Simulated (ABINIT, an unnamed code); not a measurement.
**CsCl (Pm-3m): third-order response**

Wanted: vibrational spectra of CsCl (Pm-3m) from linear and non-linear response.

Main program and level: ABINIT 10.8.3; DFT LDA, scalar-relativistic, plane waves, PseudoDojo norm-conserving pseudopotentials.

## 1. Starting point

It takes space group Pm-3m (No. 221, cubic). Conventional cell: a = 3.968 Å, b = 3.968 Å, c = 3.968 Å, α = 90.00°, β = 90.00°, γ = 90.00°. Cs has 8 Cl at 3.44 Å nearest. Cl has 8 Cs at 3.44 Å nearest. Farther neighbours and most contacts between anions are not listed.

## 2. Relaxation

The harmonic expansion needs vanishing forces, and a free crystal bears no stress, so cell and atoms are brought to rest. Stress is more sensitive to the basis than forces are: the last 3 Ha under the cutoff are smoothed with ecutsm, and the cutoff is raised above that of the later runs.

The starting cell comes from a relaxation made beforehand in the unnamed code (LDA, PseudoDojo NC).

Contents of relax.abi:

```
# relaxation
ionmov 2
optcell 2
dilatmx 1.08
ntime 40
tolmxf 1.0d-05
tolvrs 1.0d-14
prtwf 0
prtden 0
chksymtnons 0

# basis, mesh and filling
ecut 31.0
ecutsm 3.0
ngkpt 6 6 6
nshiftk 1
shiftk 0.0 0.0 0.0
istwfk *1
occopt 1
nband 8
nstep 100
diemac 9.0
prtebands 0
prtgsr 0

# cell and atoms
acell 3*1.0 Angstrom
rprim 
    3.967983047 0.0 0.0
    0.0 3.967983047 0.0
    0.0 0.0 3.967983047
ntypat 2
znucl 55 17
natom 2
typat 1 2
xred 
    0.0 0.0 0.0
    0.5 0.5 0.5
pp_dirpath "./pseudo"
pseudos "Cs.upf, Cl.upf"
```

Started as:

```bash
> OMP_NUM_THREADS=1 mpirun -n 2 abinit relax.abi > relax.log
```

Numbers of over 12 decimals in the logs are rounded to 6 here.

relax.abo, the main output file:

```text
[banners, grids, parts of the stress and lines that vanish by symmetry left out]
- input  file    -> relax.abi
- output file    -> relax.abo
- root for input  files -> relaxi
[...]
Symmetries : space group Pm -3 m (#221); Bravais cP (primitive cubic)
[...]
mpw =        4416          nfft =       91125          nkpt =          20
[...]
== DATASET  1 ==================================================================
[...]
cutoff_energies: {ecut:  31.0, pawecutdg:  -1.0, }
[...]
ETOT  1  -39.964337596763    -3.996E+01 2.005E-02 1.710E+02
 ETOT  2  -39.984702657949    -2.037E-02 1.546E-05 1.208E+01
 ETOT  3  -39.986782985315    -2.080E-03 2.278E-05 1.635E+00
 ETOT  4  -39.986921698100    -1.387E-04 2.243E-06 2.799E-03
 ETOT  5  -39.986921875012    -1.769E-07 3.031E-08 6.036E-05
[...]
ETOT 12  -39.986921881366    -1.002E-12 3.144E-16 5.666E-14
 ETOT 13  -39.986921881365     5.471E-13 2.722E-17 3.889E-16
 At SCF step   13       vres2   =  3.89E-16 < tolvrs=  1.00E-14 =>converged.
[...]
sigma(1 1)= -1.03668239E-08  sigma(3 2)=  0.00000000E+00
  sigma(2 2)= -1.03668239E-08  sigma(3 1)=  0.00000000E+00
  sigma(3 3)= -1.03668239E-08  sigma(2 1)=  0.00000000E+00
[...]
convergence: {deltae:  5.471E-13, res2:  3.889E-16, residm:  2.722E-17, diffor: null, }
etotal    :  -3.99869219E+01
[...]
At Broyd/MD step   1, gradients are converged :
[...]
sigma(1 1)= -1.03668239E-08  sigma(3 2)=  0.00000000E+00
  sigma(2 2)= -1.03668239E-08  sigma(3 1)=  0.00000000E+00
  sigma(3 3)= -1.03668239E-08  sigma(2 1)=  0.00000000E+00
[...]
- sigma(1 1)= -3.05002489E-04  sigma(3 2)=  0.00000000E+00
- sigma(2 2)= -3.05002489E-04  sigma(3 1)=  0.00000000E+00
- sigma(3 3)= -3.05002489E-04  sigma(2 1)=  0.00000000E+00
[...]
fcart     -0.0000000000E+00 -0.0000000000E+00 -0.0000000000E+00
           strten     -1.0366823879E-08 -1.0366823876E-08 -1.0366823878E-08
================================================================================

[key lines of the parts left out:]
pressure_GPa:   3.0500E-04
Total energy (etotal) [Ha]= -3.99869218813654E+01
```

Elapsed: 31 s, on 2 MPI ranks of Arm Neoverse N1, shared host; 61 s of CPU time.

Little changed from the start: no atom moved by 0.005 Å and no cell edge by 0.1 %.

Numbers from this step:

```yaml
volume_per_atom: 31.24 Å³
pressure: 3.05e-4 GPa
```

## 3. Ground state

The response is built on these wavefunctions, so the potential is converged far more tightly than an energy would need. The mesh is shifted off Γ, since shifted meshes converge sums over the zone faster.

Contents of gs.abi:

```
# ground state
tolvrs 1.0d-16
prtden 1
prtwf 1

# basis, mesh and filling
ecut 24.0
ngkpt 6 6 6
nshiftk 1
shiftk 0.5 0.5 0.5
istwfk *1
occopt 1
nband 8
nstep 100
diemac 9.0
prtebands 0
prtgsr 0

# cell and atoms
acell 3*1.0 Angstrom
rprim 
    3.96798305 0.0 0.0
    0.0 3.96798305 0.0
    0.0 0.0 3.96798305
ntypat 2
znucl 55 17
natom 2
typat 1 2
xred 
    0.0 0.0 0.0
    0.5 0.5 0.5
pp_dirpath "./pseudo"
pseudos "Cs.upf, Cl.upf"
```

Started as:

```bash
> OMP_NUM_THREADS=1 mpirun -n 2 abinit gs.abi > gs.log
```

gs.abo, the main output file:

```text
[banners, grids, parts of the stress and lines that vanish by symmetry left out]
- input  file    -> gs.abi
- output file    -> gs.abo
- root for input  files -> gsi
[...]
Symmetries : space group Pm -3 m (#221); Bravais cP (primitive cubic)
[...]
mpw =        2397          nfft =       46656          nkpt =          10
[...]
== DATASET  1 ==================================================================
[...]
cutoff_energies: {ecut:  24.0, pawecutdg:  -1.0, }
[...]
ETOT  1  -39.959869475247    -3.996E+01 3.491E-02 7.977E+01
 ETOT  2  -39.985375486171    -2.551E-02 1.267E-05 3.518E+00
 ETOT  3  -39.986561043789    -1.186E-03 1.218E-05 8.860E-01
 ETOT  4  -39.986712296168    -1.513E-04 2.215E-06 2.745E-03
 ETOT  5  -39.986713244580    -9.484E-07 3.969E-08 4.008E-05
[...]
ETOT 12  -39.986713252259     1.634E-13 2.263E-17 2.136E-14
 ETOT 13  -39.986713252259    -3.197E-13 1.003E-18 1.604E-17
 At SCF step   13       vres2   =  1.60E-17 < tolvrs=  1.00E-16 =>converged.
[...]
sigma(1 1)=  3.69543014E-06  sigma(3 2)=  0.00000000E+00
  sigma(2 2)=  3.69543014E-06  sigma(3 1)=  0.00000000E+00
  sigma(3 3)=  3.69543014E-06  sigma(2 1)=  0.00000000E+00
[...]
convergence: {deltae: -3.197E-13, res2:  1.604E-17, residm:  1.003E-18, diffor: null, }
etotal    :  -3.99867133E+01
[...]
sigma(1 1)=  3.69543014E-06  sigma(3 2)=  0.00000000E+00
  sigma(2 2)=  3.69543014E-06  sigma(3 1)=  0.00000000E+00
  sigma(3 3)=  3.69543014E-06  sigma(2 1)=  0.00000000E+00
[...]
- sigma(1 1)=  1.08723308E-01  sigma(3 2)=  0.00000000E+00
- sigma(2 2)=  1.08723308E-01  sigma(3 1)=  0.00000000E+00
- sigma(3 3)=  1.08723308E-01  sigma(2 1)=  0.00000000E+00
[...]
fcart     -0.0000000000E+00 -0.0000000000E+00 -0.0000000000E+00
           strten      3.6954301386E-06  3.6954301386E-06  3.6954301386E-06
================================================================================

[key lines of the parts left out:]
pressure_GPa:  -1.0872E-01
```

Run time: 9.6 s. Hardware: 2 MPI ranks; 19 s of CPU time.

This step gave:

```yaml
pressure: -0.1087 GPa
```

The cell stands at -0.11 GPa: the relaxation ran with a smoothed and higher cutoff and on another k mesh.

## 4. Empty bands

Empty bands on the ground state's density check that the gap assumed so far is there in this cell.

Contents of gap.abi:

```
# empty bands on the ground state's density
iscf -2
getden_filepath "gso_DEN"
tolwfr 1.0d-12
nbdbuf 2
prtwf 0

# basis, mesh and filling
ecut 24.0
ngkpt 6 6 6
nshiftk 1
shiftk 0.0 0.0 0.0
istwfk *1
occopt 1
nband 12
nstep 100
diemac 9.0
prtebands 0
prtgsr 0

# cell and atoms
acell 3*1.0 Angstrom
rprim 
    3.96798305 0.0 0.0
    0.0 3.96798305 0.0
    0.0 0.0 3.96798305
ntypat 2
znucl 55 17
natom 2
typat 1 2
xred 
    0.0 0.0 0.0
    0.5 0.5 0.5
pp_dirpath "./pseudo"
pseudos "Cs.upf, Cl.upf"
```

Started as:

```bash
> OMP_NUM_THREADS=1 mpirun -n 2 abinit gap.abi > gap.log
```

gap.abo, the main output file:

```text
[banners, grids, parts of the stress and lines that vanish by symmetry left out]
- input  file    -> gap.abi
- output file    -> gap.abo
- root for input  files -> gapi
[...]
Symmetries : space group Pm -3 m (#221); Bravais cP (primitive cubic)
[...]
mpw =        2401          nfft =       46656          nkpt =          20
[...]
== DATASET  1 ==================================================================
[...]
cutoff_energies: {ecut:  24.0, pawecutdg:  -1.0, }
[...]
-outvars: echo values of variables after computation
            acell      1.8897261259E+00  1.8897261259E+00  1.8897261259E+00 Bohr
================================================================================
```

The job ended after 15 s (2 MPI ranks; 29 s of CPU time).

Read from the output:

```
gap on the k-mesh : 4.994 eV
```

In this cell the gap on the mesh is 5.0 eV, direct, so fixed occupations hold.

## 5. Zone-centre response

The derivative of the wavefunctions by k comes first, since the response to a field is built on it; then the field and the displacements that symmetry doesn't supply are solved at q = 0. By the 2n+1 theorem the first-order wavefunctions also give third derivatives: Raman tensors and the non-linear susceptibility.

It reads the wavefunctions written in step 3.

Contents of dfpt_gamma.abi:

```
ndtset 3

# common to the responses
getwfk_filepath "gso_WFK"
kptopt 2
nqpt 1
qpt 0.0 0.0 0.0
asr 0
chneut 0

# d/dk
rfelfd1 2
rfdir1 1 1 1
iscf1 -3
tolwfr1 1.0d-20

# displacements, field
rfphon2 1
rfatpol2 1 2
rfdir2 1 1 1
rfelfd2 3
getddk2 1
tolvrs2 1.0d-10
prepanl2 1
prtden2 1

# third order
optdriver3 5
getden_filepath3 "gso_DEN"
get1den3 2
get1wf3 2
getddk3 1
d3e_pert1_elfd3 1
d3e_pert1_phon3 1
d3e_pert1_atpol3 1 2
d3e_pert1_dir3 1 1 1
d3e_pert2_elfd3 1
d3e_pert2_dir3 1 1 1
d3e_pert3_elfd3 1
d3e_pert3_dir3 1 1 1
usepead3 1
tolvrs3 1.0d-10

# basis, mesh and filling
ecut 24.0
ngkpt 6 6 6
nshiftk 1
shiftk 0.5 0.5 0.5
istwfk *1
occopt 1
nband 8
nstep 100
diemac 9.0
prtebands 0
prtgsr 0

# cell and atoms
acell 3*1.0 Angstrom
rprim 
    3.96798305 0.0 0.0
    0.0 3.96798305 0.0
    0.0 0.0 3.96798305
ntypat 2
znucl 55 17
natom 2
typat 1 2
xred 
    0.0 0.0 0.0
    0.5 0.5 0.5
pp_dirpath "./pseudo"
pseudos "Cs.upf, Cl.upf"
```

Started as:

```bash
> OMP_NUM_THREADS=1 mpirun -n 2 abinit dfpt_gamma.abi > dfpt_gamma.log
```

dfpt_gamma.abo, the main output file:

```text
[banners, grids, parts of the stress and lines that vanish by symmetry left out]
- input  file    -> dfpt_gamma.abi
- output file    -> dfpt_gamma.abo
- root for input  files -> dfpt_gammai
[...]
DATASET    1 : space group Pm -3 m (#221); Bravais cP (primitive cubic)
[...]
nfft =       46656          nkpt =         108
[...]
DATASET    2 : space group Pm -3 m (#221); Bravais cP (primitive cubic)
[...]
nfft =       46656          nkpt =         108
[...]
DATASET    3 : space group Pm -3 m (#221); Bravais cP (primitive cubic)
[...]
mpw =        2397          nfft =       46656          nkpt =         108
[...]
== DATASET  1 ==================================================================
[...]
cutoff_energies: {ecut:  24.0, pawecutdg:  -1.0, }
[...]
- 17.00000   7.00000  180309                  znucl, zion, pspdat
[...]
Perturbation : derivative vs k along direction   1
[...]
-ETOT  1  -11.747851218543     -1.175E+01 3.673E-02 0.000E+00
 ETOT  2  -11.761931062555     -1.408E-02 3.076E-04 0.000E+00
 ETOT  3  -11.762292725962     -3.617E-04 1.415E-05 0.000E+00
 ETOT  4  -11.762305526576     -1.280E-05 4.861E-07 0.000E+00
 ETOT  5  -11.762306010218     -4.836E-07 2.985E-08 0.000E+00
[...]
At SCF step   15   max residual=  1.00E-20 < tolwfr=  1.00E-20 =>converged.
[...]
Perturbation : derivative vs k along direction   2
[...]
-ETOT  1  -11.747896432692     -1.175E+01 3.444E-02 0.000E+00
[...]
At SCF step   15   max residual=  1.00E-20 < tolwfr=  1.00E-20 =>converged.
[...]
Perturbation : derivative vs k along direction   3
[...]
-ETOT  1  -11.747851219066     -1.175E+01 3.673E-02 0.000E+00
[...]
At SCF step   15   max residual=  1.00E-20 < tolwfr=  1.00E-20 =>converged.
[...]
1        1       1.0663672397   -0.0000000000
     1        2       0.0000000000    0.0000000000
     1        3       0.0000000000    0.0000000000
     2        1       0.0000000000    0.0000000000
     2        2       1.0663672397   -0.0000000000
     2        3       0.0000000000    0.0000000000
     3        1       0.0000000000    0.0000000000
     3        2       0.0000000000    0.0000000000
     3        3       1.0663672396   -0.0000000000
[...]
== DATASET  2 ==================================================================
[...]
cutoff_energies: {ecut:  24.0, pawecutdg:  -1.0, }
[...]
Perturbation : displacement of atom   1   along direction   1
[...]
-ETOT  1  0.998072     -5.298E+02 2.501E+00 4.122E+01
[...]
At SCF step   11       vres2   =  1.86E-12 < tolvrs=  1.00E-10 =>converged.
[...]
Perturbation : displacement of atom   2   along direction   1
[...]
-ETOT  1   1.320503     -6.867E+02 1.405E+00 6.783E+02
[...]
At SCF step   11       vres2   =  3.35E-12 < tolvrs=  1.00E-10 =>converged.
[...]
Perturbation : homogeneous electric field along direction   1
[...]
-ETOT  1  -44.418934160077     -4.442E+01 2.736E-01 1.024E+04
[...]
At SCF step   13       vres2   =  4.59E-11 < tolvrs=  1.00E-10 =>converged.
[...]
Perturbation : homogeneous electric field along direction   2
[...]
-ETOT  1  -44.417371037898     -4.442E+01 2.621E-01 1.024E+04
[...]
At SCF step   13       vres2   =  4.07E-11 < tolvrs=  1.00E-10 =>converged.
[...]
Perturbation : homogeneous electric field along direction   3
[...]
-ETOT  1  -44.418934160887     -4.442E+01 2.736E-01 1.024E+04
[...]
ETOT 12  -50.918755246407     -2.132E-12 9.197E-15 1.246E-09
 ETOT 13  -50.918755246407     -5.116E-13 2.237E-15 4.590E-11
 At SCF step   13       vres2   =  4.59E-11 < tolvrs=  1.00E-10 =>converged.
[...]
Dielectric tensor, in cartesian coordinates,
[...]
1    4   1    4         3.1615198698        -0.0000000000
   1    4   2    4        -0.0000000000        -0.0000000000
   1    4   3    4        -0.0000000000        -0.0000000000
   2    4   1    4        -0.0000000000        -0.0000000000
   2    4   2    4         3.1615198698        -0.0000000000
   2    4   3    4        -0.0000000000        -0.0000000000
   3    4   1    4        -0.0000000000        -0.0000000000
   3    4   2    4        -0.0000000000        -0.0000000000
   3    4   3    4         3.1615198698        -0.0000000000
  Effective charges, in cartesian coordinates,
[...]
1    1   1    4         1.3518791690         0.0000000000
   2    1   1    4         0.0000000000         0.0000000000
   3    1   1    4         0.0000000000         0.0000000000
   1    2   1    4        -1.3518290735         0.0000000000
   2    2   1    4         0.0000000000         0.0000000000
[...]
Effective charges, in cartesian coordinates,
[...]
2    4   1    2         0.0000000000         0.0000000000
   3    4   1    2         0.0000000000         0.0000000000
   1    4   2    2         0.0000000000         0.0000000000
   2    4   2    2        -1.3518289390         0.0000000000
   3    4   2    2         0.0000000000         0.0000000000
   1    4   3    2         0.0000000000         0.0000000000
   2    4   3    2         0.0000000000         0.0000000000
   3    4   3    2        -1.3518289390         0.0000000000
  Phonon wavevector (reduced coordinates) :  0.00000  0.00000  0.00000
 Phonon energies in Hartree :
[...]
Phonon frequencies in cm-1    :
-  2.873808E-01  2.873810E-01  2.873814E-01  1.115762E+02  1.115762E+02
-  1.115762E+02
  Phonon at Gamma, with non-analyticity in the
[...]
Phonon energies in Hartree :
[...]
Phonon frequencies in cm-1    :
-  2.873808E-01  2.873810E-01  2.873908E-01  1.115762E+02  1.115762E+02
-  1.694589E+02
  Phonon at Gamma, with non-analyticity in the
[...]
Phonon energies in Hartree :
[...]
Phonon frequencies in cm-1    :
-  2.873808E-01  2.873814E-01  2.873904E-01  1.115762E+02  1.115762E+02
-  1.694589E+02
  Phonon at Gamma, with non-analyticity in the
[...]
Phonon energies in Hartree :
[...]
Phonon frequencies in cm-1    :
-  2.873810E-01  2.873814E-01  2.873902E-01  1.115762E+02  1.115762E+02
-  1.694589E+02
[...]
== DATASET  3 ==================================================================
[...]
cutoff_energies: {ecut:  24.0, pawecutdg:  -1.0, }
[...]
1          1       -0.000000000       -0.000000000       -0.000000000
[...]
1          2       -0.000000000       -0.000000000       -0.000000000
[...]
1          3       -0.000000000       -0.000000000       -0.000000000
[...]
2          1       -0.000000000       -0.000000000       -0.000000000
[...]
2          2       -0.000000000       -0.000000000       -0.000000000
[...]
2          3       -0.000000000       -0.000000000       -0.000000000
[...]
strten2     0.0000000000E+00  0.0000000000E+00  0.0000000000E+00
           strten3     0.0000000000E+00  0.0000000000E+00  0.0000000000E+00
================================================================================
```

Elapsed: 9.7 min, on 2 MPI ranks; 19 min of CPU time.

Numbers from this step:

| Item | Value |
| --- | --- |
| miss of the charge sum rule | 5.01e-5 e |
| largest acoustic frequency at the zone centre before the sum rule | 0.29 cm⁻¹ |
| highest optical zone-centre mode (no LO-TO term) | 111.6 cm⁻¹ |
| lowest optical zone-centre mode | 111.6 cm⁻¹ |
| mean high-frequency dielectric constant | 3.162 |
| largest Born charge in size (third of the trace) | 1.352 e |

Born charge (rows field, columns displacement), before the sum rule (e), principal values of the symmetric part by kind of site:

```tsv
atom	atoms with these values	low	middle	high	mean
Cs1	1	1.35	1.35	1.35	1.35
Cl2	1	-1.35	-1.35	-1.35	-1.35
```

In full for Cs1:

```
1.35 0.00 0.00
0.00 1.35 0.00
0.00 0.00 1.35
```

High-frequency dielectric tensor:

```
3.16 0.00 0.00
0.00 3.16 0.00
0.00 0.00 3.16
```

The acoustic modes at Γ come out as far as 0.3 cm⁻¹ from zero, where they should vanish, a small numerical error; the Born charges miss their sum rule by 5.0e-5 e, which is good.

(Continued in part 2 of 2.)

[Host names and launcher messages were left out of these logs when they were recorded.]

[Logs are printed without paths, hosts, clocks, repeated set-up lines and the standing remarks that a program may print on its own settings, such as how far it seeks lower states.]

[Hosts, paths, dates, database ids (printed as entryN), source tags and the programs' standing remarks are cut or masked in the printed files.]
